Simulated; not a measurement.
# Cd_Ga (0) in a 72-atom cell of GaN (P6_3mc), part 2 of 2

Aim: the structure, spin and electronic states of Cd_Ga in GaN (P6_3mc) with charge 0. The model is a cell of 72 host atoms with 1 Ga taken out and 1 Cd put in.

Plane-wave PAW DFT, r2SCAN; relaxation and single points of a defect supercell.

So far: The structure; Relaxing the atoms, r2SCAN.

## Step 3: Single point on the relaxed structure

Level of this step: plane-wave PAW DFT, r2SCAN; single point of a neutral defect supercell on the structure relaxed with r2SCAN; PAW set soft_1.

The relaxed structure is kept and the sampling changed to a 2×2×2 shifted mesh. This run also reports how far each state near the gap is spread, and the spin density at the nuclei.

The sampling is now a 2×2×2 shifted mesh.

Input file q0_M1.point/input.yaml:

```yaml
crystal:
  checkpoint: "../q0_M1.relax.run"
  host: checkpoint
basis:
  ecutwfc: 500
  xc_grid: 2
hamiltonian:
  xc: r2scan
  pseudopotentials: { kind: paw, paw: { folder: soft_1 } }
kpoints:
  mp_grid: { grid: [2, 2, 2], shift: [0.5, 0.5, 0.5] }
magnetization:
  spin_polarized: true
  initial_magnetization: 1
  spin_locking: { lock_magnetization: hard }
scf:
  occupations: { method: fermi_dirac, width: 0.01 }
  max_iter: 100
output:
  forces: true
  eigenvalues: true
  charged_corrections:
    epsilon: [5.83, 5.83, 6.02]
    static_epsilon: [10.1, 10.1, 11.19]
    defect_position: [0.444444, 0.555556, 0.499553]
  eigenstates: { localisation: true }
  populations: true
  efg: {}
checkpoint:
  read: "../q0_M1.relax.run"
  write: "../q0_M1.point.run"
  compress: false
  write_wavefunctions: false
  write_every: 100000
```

The run is started by

```bash
$ dft run input.yaml --threads 4 --pin off --max-ram 15073MiB --backend cpu --events-out ev --progress --plain --runs-dir out
```

Numbers of over 12 decimals in the logs are rounded to 6 here.

Log:

```text
[...]
crystal.checkpoint: the structure is that of <dir>, a `relax` run, at its step 6: its result, under r2scan at a charge of 0 e; 72 atoms read, 0 with a starting moment; crystal.structure_sha256 for this input is
Cd: output.efg is read without spin–orbit coupling, which moves field gradients at and beside such atoms by some per cent and up to a factor of two; PAW files take it under magnetization.noncollinear and magnetization.spin_orbit
[...]
Crystal: 72 atoms, lattice volume = 818.845 Å³
Basis set: ecut = 500 eV, 20899 PW (Γ), exchange–correlation on 144×144×160 points (8 copies of the dense FFT grid, shifted against one another)
Bands: 400, of which v1, the nominal top of the filled ones, is band 328 counted from 1 (327 counted from 0)
Symmetry: 1 space group operations
[...]
k-points: 4 of 8 (time reversal used)
[...]
Stability of the state it starts from, as read at its close in the collinear treatment: not read, because the mixer in use, unlike msr1, does not test its closes by its own steps (another_mixer); its run was given moments
Starting moments: Σ|m| = 1 μB on 72 of 72 sites; this step starts from the density that it was given
[...]
SCF iter  14: F=-154823.887931 eV  HF=-154823.887931 eV  |F-HF|=3.20e-10  |Δ(HF+E_count)|=   1.31e-8  Δρ=6.38e-7 (↑6.01e-7 ↓6.38e-7)  dr2=6.72e-9  dr2_τ=8.35e-11  dr2_m=2.94e-10  M=1.000 μB ∫|m|=1.206 μB  ethr=4.52e-12  ⟨swp⟩=3.0  Hψ=8174  notcnv=0
SCF 1 converged in 14 iterations: F = -154823.887931 eV  dr2 = 6.72e-9
[...]
this state was not tested for a lower state beside it, because the mixer in use, unlike msr1, does not test its closes by its own steps (another_mixer; see scf.mixing.algorithm and scf.lower_state_search)
SCF converged after 14 iterations
Magnetization: 1.0000 μB (328.0000 up, 327.0000 down)
Absolute magnetization: 1.2094 μB (∫|ρ↑−ρ↓|, with the PAW one-centre terms)
[...]
Per-site moments (μB) at R_I (Å): [(4.753646264810968e-5, 0.799433), (0.00219123, 0.781962), (0.00966439, 0.799323), [... 69 left out ...]
Free energy (F): -154823.887931 eV
[...]
Internal energy: -154823.886464 eV  (E = F + TS)
E sigma→0 (E₀):  -154823.887198 eV
Entropy (-TS):   -0.001467 eV (-0.020 meV/atom)
Fermi energy:    9.734735 (↑ 11.200556, ↓ 9.734735) eV
[...]
--- Forces (eV/Å), atoms counted from 1 ---
  atom   1  Ga     0.07767652     0.00791253     0.02379777
  atom   2  Ga     0.26301943    -0.08682634     0.13445115
  [... 7 atoms left out ...]
  atom  10  Ga    -0.14171236    -0.07645405    -0.02824874
  atom  11  N     -0.14917519     0.10931989    -0.04578803
  [... 14 atoms left out ...]
  atom  26  Ga     0.18640292     0.28852058    -0.14912715
  [... 7 atoms left out ...]
  atom  34  Cd     0.32315558    -0.18580650    -0.02676382
  atom  35  N     -0.10218260     0.06174437     0.03843613
  [... 4 atoms left out ...]
  atom  40  N     -0.01167544     0.00338176     0.08006104
  [... 1 atom left out ...]
  atom  42  Ga    -0.01456784     0.16524928    -0.02464201
  atom  43  N     -0.16035478     0.07159524    -0.05011988
  [... 14 atoms left out ...]
  atom  58  Ga    -0.14993485    -0.31198380    -0.14589724
  [... 7 atoms left out ...]
  atom  66  Ga     0.20740860    -0.18918948     0.13581297
  [... 6 atoms left out ...]
  max |Σ_I F_I| component: 9.75e-3 eV/Å
--- PAW observables at the nuclei: V_zz in 10²¹ V/m², potentials from the cell's mean, atoms counted from 1 ---
  [... 18 lines on atoms farther from the defect left out ...]
  atom  10  Ga V_zz =    -2.184547   η = 0.0709   by run symmetry: allowed
            electrostatic potential = -4135.410609 V   contact ρ = 191345.239169 e/Å³   contact ρ_s (e/Å³): all electrons -0.391185, valence -0.386695
  atom  11  N  V_zz =    +0.917186   η = 0.6404   by run symmetry: allowed
[...]
atom  26  Ga V_zz =    -1.957667   η = 0.4699   by run symmetry: allowed
[...]
atom  34  Cd V_zz =    -6.948910   η = 0.4848   by run symmetry: allowed
[...]
atom  35  N  V_zz =    +0.748079   η = 0.5434   by run symmetry: allowed
[...]
atom  40  N  V_zz =    -2.030642   η = 0.1075   by run symmetry: allowed
[...]
atom  42  Ga V_zz =    -2.209124   η = 0.0590   by run symmetry: allowed
[...]
atom  43  N  V_zz =    +0.907941   η = 0.6609   by run symmetry: allowed
[...]
atom  58  Ga V_zz =    -1.974720   η = 0.4856   by run symmetry: allowed
[...]
atom  66  Ga V_zz =    -2.351468   η = 0.4635   by run symmetry: allowed
[...]
--- Band table (eV; the first three rows and the last of 8) ---
[...]
[... further k-points left out ...]
--- Löwdin populations: 72 sites ---
  site symbol       q [e]    m [muB]
     0     Ga     12.1474    -0.0014
     1     Ga     12.1742    -0.0118
  [... 7 atoms left out ...]
     9     Ga     12.1807    -0.0100
    10      N      5.8973     0.1949
  [... 14 atoms left out ...]
    25     Ga     12.1759    -0.0112
  [... 7 atoms left out ...]
    33     Cd     18.4519     0.0180
    34      N      5.8813     0.2308
  [... 4 atoms left out ...]
    39      N      5.9501     0.0321
  [... 1 atom left out ...]
    41     Ga     12.1806    -0.0100
    42      N      5.8978     0.1935
  [... 14 atoms left out ...]
    57     Ga     12.1760    -0.0112
  [... 7 atoms left out ...]
    65     Ga     12.1741    -0.0117
  [... 6 atoms left out ...]
  spilling = 0.001924 (of n_electrons = 655.000000)
```

It took 8.9 min on 4 threads of Arm Neoverse V2, shared host; peak memory 7.9 GiB; 33 min of CPU time.

Under r2SCAN at a 2×2×2 shifted mesh the largest force component on this structure is 0.35 eV/Å, so it isn't at rest in these settings.

States next to the filling edge at the first k-point, on the run's own zero (eigenstates.tsv). The participation number counts the atoms that a state is spread over, of 72; bands count from 0.

| spin | band | energy (eV) | occupation | participation | largest share on | share |
| --- | --- | --- | --- | --- | --- | --- |
| down | 321 | 8.985 | 1.00 | 42.4 | N39 | 0.05 |
| down | 322 | 9.034 | 1.00 | 41.2 | N12 | 0.04 |
| down | 323 | 9.134 | 1.00 | 45.0 | N43 | 0.04 |
| down | 324 | 9.217 | 1.00 | 43.9 | N71 | 0.04 |
| down | 325 | 9.310 | 1.00 | 19.5 | N11 | 0.17 |
| down | 326 | 9.533 | 1.00 | 13.0 | N40 | 0.22 |
| down | 327 | 9.768 | 0.03 | 8.2 | N35 | 0.29 |
| down | 328 | 13.496 | 0.00 | 68.9 | N19 | 0.02 |
| down | 329 | 14.277 | 0.00 | 59.0 | Cd34 | 0.03 |
| down | 330 | 14.300 | 0.00 | 59.2 | N48 | 0.03 |
| down | 331 | 14.601 | 0.00 | 66.6 | Ga46 | 0.02 |
| up | 322 | 9.006 | 1.00 | 42.4 | N7 | 0.04 |
| up | 323 | 9.057 | 1.00 | 44.5 | N11 | 0.05 |
| up | 324 | 9.143 | 1.00 | 39.9 | N35 | 0.06 |
| up | 325 | 9.181 | 1.00 | 39.1 | N11 | 0.06 |
| up | 326 | 9.427 | 1.00 | 24.4 | N35 | 0.11 |
| up | 327 | 9.460 | 1.00 | 14.7 | N40 | 0.21 |
| up | 328 | 13.462 | 0.00 | 68.7 | N19 | 0.02 |
| up | 329 | 14.230 | 0.00 | 56.8 | Cd34 | 0.04 |
| up | 330 | 14.276 | 0.00 | 59.5 | N19 | 0.03 |
| up | 331 | 14.583 | 0.00 | 64.3 | Cd34 | 0.03 |
| up | 332 | 14.607 | 0.00 | 64.9 | Ga53 | 0.02 |

Under r2SCAN at the first k-point of a 2×2×2 shifted mesh, the highest filled state is spin down, spread over 13 of 72 atoms, and the lowest empty one, 0.24 eV above it, is spin down, spread over 8 of 72 atoms.

Valence electrons by atom (Löwdin), nearest atoms first, with the excess over far atoms of the same element, which can also hold differences between inequivalent host sites (the log counts sites from 0):

| atom | distance from the centre (Å) | electrons | excess |
| --- | --- | --- | --- |
| Cd34 | 0.04 | 18.452 | - |
| N43 | 2.16 | 5.898 | 0.080 |
| N35 | 2.16 | 5.881 | 0.063 |
| N11 | 2.16 | 5.897 | 0.079 |
| N40 | 2.18 | 5.950 | 0.132 |
| Ga42 | 3.19 | 12.181 | 0.033 |
| Ga10 | 3.20 | 12.181 | 0.034 |
| Ga58 | 3.20 | 12.176 | 0.029 |

The largest moments in the atoms' spheres: N35 0.16, N11 0.14, N43 0.14, N51 0.07, N59 0.06, N27 0.06 μB.

Isotropic hyperfine couplings from the contact spin densities (Fermi contact term with core polarisation, no dipolar part), the largest:

| atom | isotope | distance from the centre (Å) | contact spin density (e/Å³) | A (MHz) |
| --- | --- | --- | --- | --- |
| Cd34 | 111Cd | 0.04 | -2.36 | 332.8 |
| Ga2 | 69Ga | 3.21 | -0.450 | -71.8 |
| Ga66 | 69Ga | 3.20 | -0.449 | -71.6 |
| Ga58 | 69Ga | 3.20 | -0.402 | -64.0 |
| Ga26 | 69Ga | 3.20 | -0.400 | -63.8 |
| Ga10 | 69Ga | 3.20 | -0.391 | -62.4 |
| Ga42 | 69Ga | 3.19 | -0.389 | -62.0 |
| Ga33 | 69Ga | 3.23 | -0.309 | -49.2 |
| Ga9 | 69Ga | 3.22 | -0.274 | -43.7 |
| Ga41 | 69Ga | 3.22 | -0.273 | -43.5 |

From the caveats of place-levels on the r2SCAN run of this state at a 2×2×2 shifted mesh, each cut to its opening words:

- charge 0 (1 μB): flagged: stability check not made

## Step 4: Outcome

| Item | Value |
| --- | --- |
| charge | 0 |
| total moment | 1.00 μB, locked in the input |
| energy gained in the first finished relaxation of this state as set up | 3.78 eV, from the randomly displaced start |
| largest displacement from the ideal sites | 0.22 Å |
| neighbours of Cd34 | N 2.15, N 2.16, N 2.16, N 2.20, Ga 3.17, Ga 3.17, Ga 3.18, Ga 3.18, Ga 3.20, Ga 3.21, Ga 3.22, Ga 3.23, Ga 3.23 Å |
| move of Cd34 off its site | 0.04 Å |
| highest filled state at the first k-point | spin down, spread over 13 of 72 atoms |
| lowest empty state at the first k-point | 0.24 eV above it, spin down, spread over 8 of 72 atoms |
| largest moment in an atom's sphere | 0.16 μB on N35 |

What this shows: At charge 0 the cell relaxes by 3.78 eV from its start (a figure that depends in part on that start) in its first finished relaxation; after the last one (r2SCAN) atoms stand up to 0.22 Å from the ideal sites; at the first k-point the highest filled state is spread over 13 of 72 atoms and the lowest empty one lies 0.24 eV above it. place-levels (r2SCAN) holds charge 0 at 1 μB, and puts (+1/0) at -0.04 eV (with band filling) and (0/−1) at 0.35 eV above the valence top, with a gap of 2.35 eV. The energy fell by 3.779 eV from the randomly displaced start; against the sites as typed, N40 ends farthest off, by 0.22 Å, once the mean shift is taken out. Limits: r2SCAN makes the gap too small and tends to spread out bound carriers; spin–orbit coupling, which can matter with heavy atoms, is left out; force components of up to 0.35 eV/Å remain in a run at the final settings.

[Logs are printed without paths, hosts, clocks, repeated set-up lines and the standing remarks that a program may print on its own settings, such as how far it seeks lower states.]

[Hosts, paths, dates, database ids (printed as entryN), source tags and the programs' standing remarks are cut or masked in the printed files.]

[A defect's name tells the site on which it was built; relaxed atoms can leave that site.]

[For some hosts the program warned that the k-mesh of the response run may be too coarse for force constants and the static dielectric constant; such warnings are not shown here.]
